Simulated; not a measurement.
# Calculated records

**SrHg (Pm-3m): from the cell to its phonons**

The structure is cubic, space group Pm-3m (No. 221). Conventional cell: a = 3.918 Å, b = 3.918 Å, c = 3.918 Å, α = 90.00°, β = 90.00°, γ = 90.00°. Nearest to Sr lie 8 Hg at 3.39 Å. Nearest to Hg lie 8 Sr at 3.39 Å. Farther neighbours are not listed.

```xyz
2
Lattice="3.9180 0.0000 0.0000 0.0000 3.9180 0.0000 0.0000 0.0000 3.9180" Properties=species:S:1:pos:R:3 pbc="T T T"
Sr    1.9590    1.9590    1.9590
Hg    0.0000    0.0000    0.0000
```

```yaml
method: DFT PBEsol, scalar-relativistic, plane waves, PAW; PAW set soft_1
program: unnamed code
settings_of_one_run: cutoff 420 eV, 12×12×12 k-mesh, 4×4×4 q-mesh, Methfessel-Paxton occupations, smearing width 0.2 eV, PAW set soft 1
cost: 4 runs, 9.3 min in all on 4 threads of Arm Neoverse V1, shared host (the runs of this entry)
notes: With no gap, or one that is small against the smearing, the frequencies hang on the k mesh and the smearing, most of all near Kohn anomalies. Spin-orbit coupling is left out, which can matter for the heavy elements here. The PAW files were made for PBE and serve the other functionals too. These are harmonic frequencies at zero temperature: anharmonic shifts, linewidths and thermal expansion are left out.
space_group_after_relaxation_within_0p01_a: Pm-3m
volume_per_atom: 30.1 Å³
electronic_character: no gap on this mesh
highest_optical_mode_at_the_zone_centre_no_lo_to_term: 90.5 cm⁻¹
lowest_optical_zone_centre_mode: 90.5 cm⁻¹
lowest_mode_on_the_q_mesh_acoustic_modes_at_gamma_apart: 30.1 cm⁻¹
highest_frequency_on_the_path_or_at_a_solved_wavevector: 120 cm⁻¹
zero_point_energy_per_atom: 13.2 meV
heat_capacity_at_300_k: 24.7 J/(mol atoms K)
vibrational_entropy_at_300_k: 54.7 J/(mol atoms K)
debye_temperature_second_moment: 143 K
imaginary_modes_on_the_4x4x4_q_mesh: none
```

The structure is a minimum as far as tested: no mode is imaginary at the 10 irreducible wavevectors of the 4×4×4 mesh, and the softest away from the acoustic zeros lies at 30 cm⁻¹. The optical modes at Γ form one degenerate level at 91 cm⁻¹.

[Logs are printed without paths, hosts, clocks, repeated set-up lines and the standing remarks that a program may print on its own settings, such as how far it seeks lower states.]

[Hosts, paths, dates, database ids (printed as entryN), source tags and the programs' standing remarks are cut or masked in the printed files.]
